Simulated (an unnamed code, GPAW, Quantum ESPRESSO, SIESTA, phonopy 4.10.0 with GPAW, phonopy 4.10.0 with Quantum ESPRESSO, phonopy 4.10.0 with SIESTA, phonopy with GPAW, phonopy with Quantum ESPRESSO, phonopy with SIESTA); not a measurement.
# ZrO2 (Cubic zirconia): zone-centre modes from displaced atoms

Wanted: relaxed cell and Γ modes of ZrO2 (Cubic zirconia), from more than one program.

Main program and level: Quantum ESPRESSO 7.5; DFT PBE, plane waves, GBRV ultrasoft pseudopotentials (first level).

Report form: the programs' logs are mostly left out.

The database entry behind the starting cell differs from later determinations by our own check (about 0.5 % short), so it need not match the best structure at ambient conditions.

## (1) Set-up

Symmetry: Fm-3m, No. 225, cubic system. Conventional cell: a = 5.070 Å, b = 5.070 Å, c = 5.070 Å, α = 90.00°, β = 90.00°, γ = 90.00°. Nearest to Zr lie 8 O at 2.20 Å. O has 4 Zr at 2.20 Å nearest. Farther neighbours and most contacts between anions are not listed.

As a file:

```cif
data_structure
_symmetry_space_group_name_H-M 'Fm-3m'
_symmetry_Int_Tables_number 225
_cell_length_a 5.0700
_cell_length_b 5.0700
_cell_length_c 5.0700
_cell_angle_alpha 90.000
_cell_angle_beta 90.000
_cell_angle_gamma 90.000
_cell_volume 130.32
loop_
_atom_site_label
_atom_site_type_symbol
_atom_site_symmetry_multiplicity
_atom_site_Wyckoff_symbol
_atom_site_fract_x
_atom_site_fract_y
_atom_site_fract_z
_atom_site_occupancy
Zr1 Zr 4 a 0.00000 0.00000 0.00000 1
O1 O 8 c 0.75000 0.25000 0.75000 1
```

## (2) A probe with smearing

A cheap run with smearing and empty bands tells whether the crystal has a gap, which sets the smearing width and the k meshes later on.

This step: DFT PBE, scalar-relativistic, plane waves, PAW; PAW set soft_1 (unnamed code).

Contents of input.yaml:

```yaml
crystal:
  lattice:
    - [-2.535, 0.0, 2.535]
    - [0.0, 2.535, 2.535]
    - [-2.535, 2.535, 0.0]
  atoms:
    - { symbol: Zr, position: [0.0, 0.0, 0.0] }
    - { symbol: O, position: [0.75, 0.75, 0.75] }
    - { symbol: O, position: [0.25, 0.25, 0.25] }
kpoints:
  mp_grid: { grid: [6, 6, 6] }
hamiltonian:
  xc: pbe
  pseudopotentials: { kind: paw, paw: { folder: soft_1 } }
scf:
  occupations: { method: gaussian, width: 0.1 }
output:
  forces: true
  stress: true
  eigenvalues: true
```

Run with:

```bash
$ dft run input.yaml --threads 2 --pin off --max-ram 5120MiB --backend cpu --events-out ev --progress --plain --runs-dir out
```

It took 0.83 s on 2 threads of Arm Neoverse V2, shared host; peak memory 0.26 GiB; 1.1 s of CPU time.

Numbers from this step:

| Item | Value |
| --- | --- |
| pressure | 6.754 GPa |
| gap on the k-mesh | 3.396 eV |
| volume per atom | 10.86 Å³ |

A gap of 3.4 eV opens on this mesh, so the crystal is taken as an insulator; the start stands at 6.8 GPa.

## (3) Relaxing the cell, Quantum ESPRESSO PBE

A level has its own equilibrium cell, which is sought here; levels that aren't relaxed below take the first one's cell. Plane waves with GBRV ultrasoft potentials: the basis doesn't move with the atoms and converges with the cutoff.

This step: DFT PBE, plane waves, GBRV ultrasoft pseudopotentials (Quantum ESPRESSO 7.5).

Contents of relax.py:

```python
import os
import numpy as np
from ase.io import read, write
from ase.calculators.espresso import Espresso, EspressoProfile
from ase.constraints import FixSymmetry
from ase.optimize import BFGS
from ase.filters import FrechetCellFilter

def calculator(label):
    return Espresso(profile=EspressoProfile(command='mpirun -n 2 pw.x -nk 2', pseudo_dir=os.path.abspath('pseudo')), directory=label,
                    pseudopotentials={'Zr': 'Zr.upf', 'O': 'O.upf'}, kpts=(6, 6, 6),
                    input_data=dict(ecutwfc=61.0, ecutrho=366.0, occupations='smearing', smearing='gaussian', degauss=0.002, conv_thr=1e-10,
                                    mixing_beta=0.7, electron_maxstep=200, tprnfor=True, tstress=True))

atoms = read('POSCAR')
atoms.set_constraint(FixSymmetry(atoms, symprec=1e-3))
atoms.calc = calculator('relax')
opt = BFGS(FrechetCellFilter(atoms), trajectory='relax.traj')
if not opt.run(fmax=0.002, steps=80):
    raise RuntimeError('relaxation not converged')
print('cell', atoms.cell.cellpar().round(4), 'volume per atom', round(atoms.get_volume() / len(atoms), 4))
```

Contents of POSCAR:

```
Zr O 
 1.0000000000000000
    -2.5350000000000001    0.0000000000000000    2.5350000000000001
     0.0000000000000000    2.5350000000000001    2.5350000000000001
    -2.5350000000000001    2.5350000000000001    0.0000000000000000
 Zr  O  
   1   2
Direct
 -0.0000000000000000  0.0000000000000000 -0.0000000000000000
  0.7500000000000000  0.7500000000000000  0.7500000000000000
  0.2500000000000000  0.2500000000000000  0.2500000000000000
```

Run with:

```bash
$ python relax.py
```

Relaxation path:

```
step  energy less that of the first step (eV)  volume (Å³)
   1                                   0.0000        32.58
   2                                  -0.0082        32.80
   3                                  -0.0192        33.46
   4                                  -0.0192        33.48
```

```
conventional cell, symmetrised  before  after  change
                         a (Å)   5.070  5.116  +0.9 %
                         b (Å)   5.070  5.116  +0.9 %
                         c (Å)   5.070  5.116  +0.9 %
              volume (Å³/atom)   10.86  11.16  +2.8 %
```

Final coordinates:

```cif
data_structure
_symmetry_space_group_name_H-M 'P 1'
_symmetry_Int_Tables_number 1
_cell_length_a 3.6178
_cell_length_b 3.6178
_cell_length_c 3.6178
_cell_angle_alpha 60.000
_cell_angle_beta 60.000
_cell_angle_gamma 60.000
_cell_volume 33.48
loop_
_atom_site_label
_atom_site_type_symbol
_atom_site_fract_x
_atom_site_fract_y
_atom_site_fract_z
_atom_site_occupancy
Zr1 Zr 0.00000 0.00000 0.00000 1
O2 O 0.75000 0.75000 0.75000 1
O3 O 0.25000 0.25000 0.25000 1
```

Worked out from the results:

| Item | Value |
| --- | --- |
| volume per atom | 11.16 Å³ |

The cutoff is raised for this step, since the stress converges more slowly than the forces and a low one would shrink the cell.

## (4) Displaced cells, Quantum ESPRESSO PBE (own cell)

At the zone centre all cells move alike, so single atoms of the unit cell are moved, by 0.02 Å along the few directions that symmetry leaves unlike.

Contents of forces.py:

```python
import os
import numpy as np
from ase.io import read, write
from ase.calculators.espresso import Espresso, EspressoProfile
from glob import glob

def calculator(label):
    return Espresso(profile=EspressoProfile(command='mpirun -n 2 pw.x -nk 2', pseudo_dir=os.path.abspath('pseudo')), directory=label,
                    pseudopotentials={'Zr': 'Zr.upf', 'O': 'O.upf'}, kpts=(6, 6, 6),
                    input_data=dict(ecutwfc=45.0, ecutrho=270.0, occupations='smearing', smearing='gaussian', degauss=0.002, conv_thr=1e-10,
                                    mixing_beta=0.7, electron_maxstep=200, tprnfor=True, tstress=False))

forces = []
for name in sorted(glob('POSCAR-*')):
    atoms = read(name, format='vasp')
    atoms.calc = calculator(name.replace('POSCAR', 'disp'))
    forces.append(atoms.get_forces())
    print(name, 'energy', round(atoms.get_potential_energy(), 6), 'eV  largest force', round(float(abs(forces[-1]).max()), 5), 'eV/A', flush=True)
np.save('forces.npy', np.array(forces))
```

Contents of POSCAR:

```
Zr O 
 1.0000000000000000
    -2.5581973000000002    0.0000000000000000    2.5581973000000002
     0.0000000000000000    2.5581972999999998    2.5581973000000002
    -2.5581973000000002    2.5581972999999998    0.0000000000000000
 Zr  O  
   1   2
Direct
 -0.0000000000000000  0.0000000000000000  0.0000000000000000
  0.7500000000000000  0.7500000000000000  0.7500000000000000
  0.2500000000000000  0.2500000000000000  0.2500000000000000
```

Contents of displace.py:

```python
import phonopy
from phonopy.interface.calculator import read_crystal_structure, write_supercells_with_displacements

cell, info = read_crystal_structure('POSCAR', interface_mode='vasp')
ph = phonopy.Phonopy(cell, supercell_matrix=[1, 1, 1], primitive_matrix='P')
ph.generate_displacements(distance=0.02)
write_supercells_with_displacements('vasp', ph.supercell, ph.supercells_with_displacements)
ph.save('phonopy_disp.yaml')
print(len(ph.supercells_with_displacements), 'displaced supercells of', len(ph.supercell), 'atoms')
```

Run with:

```bash
$ python displace.py
$ python forces.py
```

The largest force components lie between 0.059 and 0.14 eV/Å. The forces are taken at 45 Ry, well under the cutoff of the relaxation, so they carry a larger basis error.

## (5) From forces to phonons, Quantum ESPRESSO PBE (own cell)

Forces over shifts give the constants, symmetry fills in the rest, and the drift of the forces is removed so that the acoustic modes vanish at Γ.

Contents of phonons.py:

```python
import numpy as np
import phonopy

ph = phonopy.load('phonopy_disp.yaml', produce_fc=False, is_nac=False)
f = np.load('forces.npy')
ph.forces = f - f.mean(axis=1, keepdims=True)
ph.produce_force_constants()
ph.symmetrize_force_constants()
ph.run_qpoints([[0, 0, 0]])
print('THz', np.round(ph.qpoints.frequencies[0], 3))
ph.set_irreps([0, 0, 0], degeneracy_tolerance=0.05)
ph.show_irreps()
```

Run with:

```bash
$ python phonons.py
```

Numbers from this step:

```
highest optical zone-centre mode (no LO-TO term) : 549.8 cm⁻¹
lowest optical zone-centre mode                  : 219.2 cm⁻¹
```

No LO-TO term; unit eigenvectors of the mass-weighted matrix. Modes at Γ, with each element's share of the kinetic energy:

```
mode  frequency (cm⁻¹)  symmetry  Zr %  O %
   1               0.0       T1u    74   26
   2               0.0       T1u    74   26
   3               0.0       T1u    74   26
   4             219.2       T1u    26   74
   5             219.2       T1u    26   74
   6             219.2       T1u    26   74
   7             549.8       T2g     0  100
   8             549.8       T2g     0  100
   9             549.8       T2g     0  100
```

Displacements in mode 6 (219.2 cm⁻¹), the largest set to 1:
```
Zr1  0.00 -0.10 -0.35
O2   0.00  0.27  1.00
O3   0.00  0.27  1.00
```

Displacements in mode 7 (549.8 cm⁻¹), the largest set to 1:
```
Zr1  0.00  0.00  0.00
O2   1.00  0.24  0.08
O3  -1.00 -0.24 -0.08
```

The lowest optical mode at Γ lies at 219 cm⁻¹.

## (6) Forces on displaced atoms, GPAW PBE

Plane waves don't move with the atoms and converge with the cutoff; the PAW setups add fixed atomic parts.

This step: DFT PBE, scalar-relativistic, plane waves, GPAW PAW setups (GPAW 26.7.0).

Contents of forces.py:

```python
import os
import numpy as np
from ase.io import read, write
from gpaw import GPAW, PW, FermiDirac
from glob import glob
from ase.parallel import parprint, world

def calculator(label):
    return GPAW(mode=PW(650), xc='PBE', kpts={'size': (6, 6, 6), 'gamma': True}, occupations=FermiDirac(0.01),
                convergence={'forces': 1e-4, 'density': 1e-7}, maxiter=200, txt=label + '.txt')

forces = []
for name in sorted(glob('POSCAR-*')):
    atoms = read(name, format='vasp')
    atoms.calc = calculator(name.replace('POSCAR', 'disp'))
    forces.append(atoms.get_forces())
    parprint(name, 'energy', round(atoms.get_potential_energy(), 6), 'eV  largest force', round(float(abs(forces[-1]).max()), 5), 'eV/A', flush=True)
if world.rank == 0:
    np.save('forces.npy', np.array(forces))
```

POSCAR is that of step 4.

displace.py is that of step 4.

Run with:

```bash
$ python displace.py
$ mpirun -n 2 gpaw python forces.py
```

Numbers from this step:

```yaml
net_force_left_over_by_displaced_cell: 0, 3.00e-5 eV/Å
```

The largest force components lie between 0.055 and 0.14 eV/Å.

## (7) From forces to phonons, GPAW PBE

phonons.py is that of step 5.

Run with:

```bash
$ python phonons.py
```

Worked out from the results:

| Quantity | Value |
| --- | --- |
| highest optical zone-centre mode (no LO-TO term) | 546.4 cm⁻¹ |
| lowest optical zone-centre mode | 211.6 cm⁻¹ |

No LO-TO term; unit eigenvectors of the mass-weighted matrix. Modes at Γ, with each element's share of the kinetic energy:

```
mode  frequency (cm⁻¹)  symmetry  Zr %  O %
   1               0.0       T1u    74   26
   2               0.0       T1u    74   26
   3               0.0       T1u    74   26
   4             211.6       T1u    26   74
   5             211.6       T1u    26   74
   6             211.6       T1u    26   74
   7             546.4       T2g     0  100
   8             546.4       T2g     0  100
   9             546.4       T2g     0  100
```

The highest optical mode goes from 550 cm⁻¹ in the first level to 546 cm⁻¹ in the same cell.

## (8) The two compared: Quantum ESPRESSO PBE GBRV ultrasoft 45 (own cell) and GPAW PBE 650

Both runs label their modes, so like is set beside like.

Worked out from the results:

```
root-mean-square difference : 5.84 cm⁻¹
largest difference          : 7.51 cm⁻¹
```

Optical modes, paired by symmetry label. Frequencies side by side, by row:

```
q (reciprocal lattice)  mode  Quantum ESPRESSO PBE GBRV ultrasoft 45 (own cell) (cm⁻¹)  GPAW PBE 650 (cm⁻¹)
                 0 0 0     4                                                     219.2                211.6
                 0 0 0     5                                                     219.2                211.6
                 0 0 0     6                                                     219.2                211.6
                 0 0 0     7                                                     549.8                546.4
                 0 0 0     8                                                     549.8                546.4
                 0 0 0     9                                                     549.8                546.4
```

The largest difference on the solved modes is 7.5 cm⁻¹, 1.4 % of the first level's highest frequency, on a mode that goes from 219 to 212 cm⁻¹.

## (9) Forces on displaced atoms, SIESTA PBE DZP

Strictly confined atomic orbitals (DZP) keep the basis small; forces then carry an error of the basis and a ripple from the real-space grid.

This step: DFT PBE, numerical atomic orbitals (DZP), PseudoDojo norm-conserving pseudopotentials converted to PSML (SIESTA 5.4.2).

Contents of forces.py:

```python
import os
import numpy as np
from ase.io import read, write
from ase.units import Rydberg
from ase.calculators.siesta import Siesta
from ase.calculators.siesta.parameters import Species
from glob import glob

def calculator(label):
    return Siesta(label='siesta', directory=label, command='mpirun -n 2 siesta < PREFIX.fdf > PREFIX.out', xc='PBE', basis_set='DZP',
                  energy_shift=0.005 * Rydberg, mesh_cutoff=800 * Rydberg, spin='non-polarized', pseudo_path=os.path.abspath('pseudo'), symlink_pseudos=True,
                  species=[Species(symbol=e, basis_set='DZP', pseudopotential=e + '.psml') for e in ['Zr', 'O']],
                  fdf_arguments={'kgrid.MonkhorstPack': ['6 0 0 0.0', '0 6 0 0.0', '0 0 6 0.0'], 'SCF.DM.Tolerance': 1e-6, 'MaxSCFIterations': 200, 'SCF.MustConverge': True,
                                 'ElectronicTemperature': '0.01 eV', 'SCF.Mixer.Weight': 0.2, 'SCF.Mixer.History': 8, 'Diag.ParallelOverK': True,
                                 'Grid.CellSampling': ['0.5 0.5 0.0', '0.5 0.0 0.5', '0.0 0.5 0.5']})

forces = []
for name in sorted(glob('POSCAR-*')):
    atoms = read(name, format='vasp')
    atoms.calc = calculator(name.replace('POSCAR', 'disp'))
    forces.append(atoms.get_forces())
    print(name, 'energy', round(atoms.get_potential_energy(), 6), 'eV  largest force', round(float(abs(forces[-1]).max()), 5), 'eV/A', flush=True)
np.save('forces.npy', np.array(forces))
```

POSCAR is that of step 6.

displace.py is that of step 6.

Run with:

```bash
$ python displace.py
$ python forces.py
```

Worked out from the results:

```
net force left over, by displaced cell : 0.00103, 3.80e-4 eV/Å
```

The largest force components lie between 0.085 and 0.15 eV/Å.

## (10) Force constants by phonopy, SIESTA PBE DZP

phonons.py is that of step 7.

Run with:

```bash
$ python phonons.py
```

Worked out from the results:

| Quantity | Value |
| --- | --- |
| highest optical zone-centre mode (no LO-TO term) | 566.4 cm⁻¹ |
| lowest optical zone-centre mode | 263.8 cm⁻¹ |

No LO-TO term; unit eigenvectors of the mass-weighted matrix. The modes at Γ (shares of kinetic energy by element, %):

```
mode  frequency (cm⁻¹)  symmetry  Zr %  O %
   1               0.0       T1u    74   26
   2               0.0       T1u    74   26
   3               0.0       T1u    74   26
   4             263.8       T1u    26   74
   5             263.8       T1u    26   74
   6             263.8       T1u    26   74
   7             566.4       T2g     0  100
   8             566.4       T2g     0  100
   9             566.4       T2g     0  100
```

Displacements in mode 6 (263.8 cm⁻¹), the largest set to 1:
```
Zr1 -0.35  0.00  0.00
O2   1.00  0.00  0.00
O3   1.00  0.00  0.00
```

Displacements in mode 9 (566.4 cm⁻¹), the largest set to 1:
```
Zr1  0.00  0.00  0.00
O2  -0.01 -0.36 -1.00
O3   0.01  0.36  1.00
```

The highest optical mode goes from 550 cm⁻¹ in the first level to 566 cm⁻¹ in the same cell.

## (11) The two compared: Quantum ESPRESSO PBE GBRV ultrasoft 45 (own cell) and SIESTA PBE DZP

Worked out from the results:

```yaml
root_mean_square_difference: 33.65 cm⁻¹
largest_difference: 44.61 cm⁻¹
```

Optical modes, paired by symmetry label. Frequencies side by side, by row:

```
q (reciprocal lattice)  mode  Quantum ESPRESSO PBE GBRV ultrasoft 45 (own cell) (cm⁻¹)  SIESTA PBE DZP (cm⁻¹)
                 0 0 0     4                                                     219.2                  263.8
                 0 0 0     5                                                     219.2                  263.8
                 0 0 0     6                                                     219.2                  263.8
                 0 0 0     7                                                     549.8                  566.4
                 0 0 0     8                                                     549.8                  566.4
                 0 0 0     9                                                     549.8                  566.4
```

The largest difference on the solved modes is 44.6 cm⁻¹, 8.1 % of the first level's highest frequency, on a mode that goes from 219 to 264 cm⁻¹.

## (12) The ladder

Results are set side by side.

Optical modes at the zone centre, no LO-TO term. Levels:

```
                                            level  volume (Å³/atom)  highest (cm⁻¹)  median (cm⁻¹)  lowest optical (cm⁻¹)  imaginary modes
Quantum ESPRESSO PBE GBRV ultrasoft 45 (own cell)             11.16           549.8          384.5                  219.2                0
                                     GPAW PBE 650             11.16           546.4            379                  211.6                0
                                   SIESTA PBE DZP             11.16           566.4          415.1                  263.8                0
```

The highest mode spans 546.4 to 566.4 cm⁻¹ over the rows.

## (13) What came out

```json
{
  "space group after relaxation": "Fm-3m",
  "highest and lowest optical mode, Quantum ESPRESSO PBE GBRV ultrasoft 45 (own cell)": "550 and 219 cm⁻¹",
  "highest and lowest optical mode, GPAW PBE 650": "546 and 212 cm⁻¹",
  "highest and lowest optical mode, SIESTA PBE DZP": "566 and 264 cm⁻¹",
  "highest optical zone-centre mode (no LO-TO term) (first level)": "549.8 cm⁻¹"
}
```

**Reading.** With Quantum ESPRESSO PBE the optical modes of ZrO2 (Cubic zirconia) at the zone centre run from 219 to 550 cm⁻¹, so it is stable at Γ. Without the LO-TO term the highest polar mode is the transverse one. In the first level's cell, GPAW PBE 650 misses Quantum ESPRESSO PBE GBRV ultrasoft 45 by 1.1 %, and SIESTA PBE DZP, the farthest, misses it by 6.1 % of its highest frequency (root mean square). GPAW PBE 650 and SIESTA PBE DZP stand 7.2 % apart by the same measure. No row of the table has an imaginary mode at the zone centre; other wavevectors were not solved. No LO-TO term was added to the displaced-cell results, so polar modes near Γ lack their splitting. These are harmonic frequencies at zero temperature: anharmonic shifts and linewidths and thermal expansion are left out.

[Host names and launcher messages were left out of these logs when they were recorded.]

[Logs are printed without paths, hosts, clocks, repeated set-up lines and the standing remarks that a program may print on its own settings, such as how far it seeks lower states.]

[Hosts, paths, dates, database ids (printed as entryN), source tags and the programs' standing remarks are cut or masked in the printed files.]
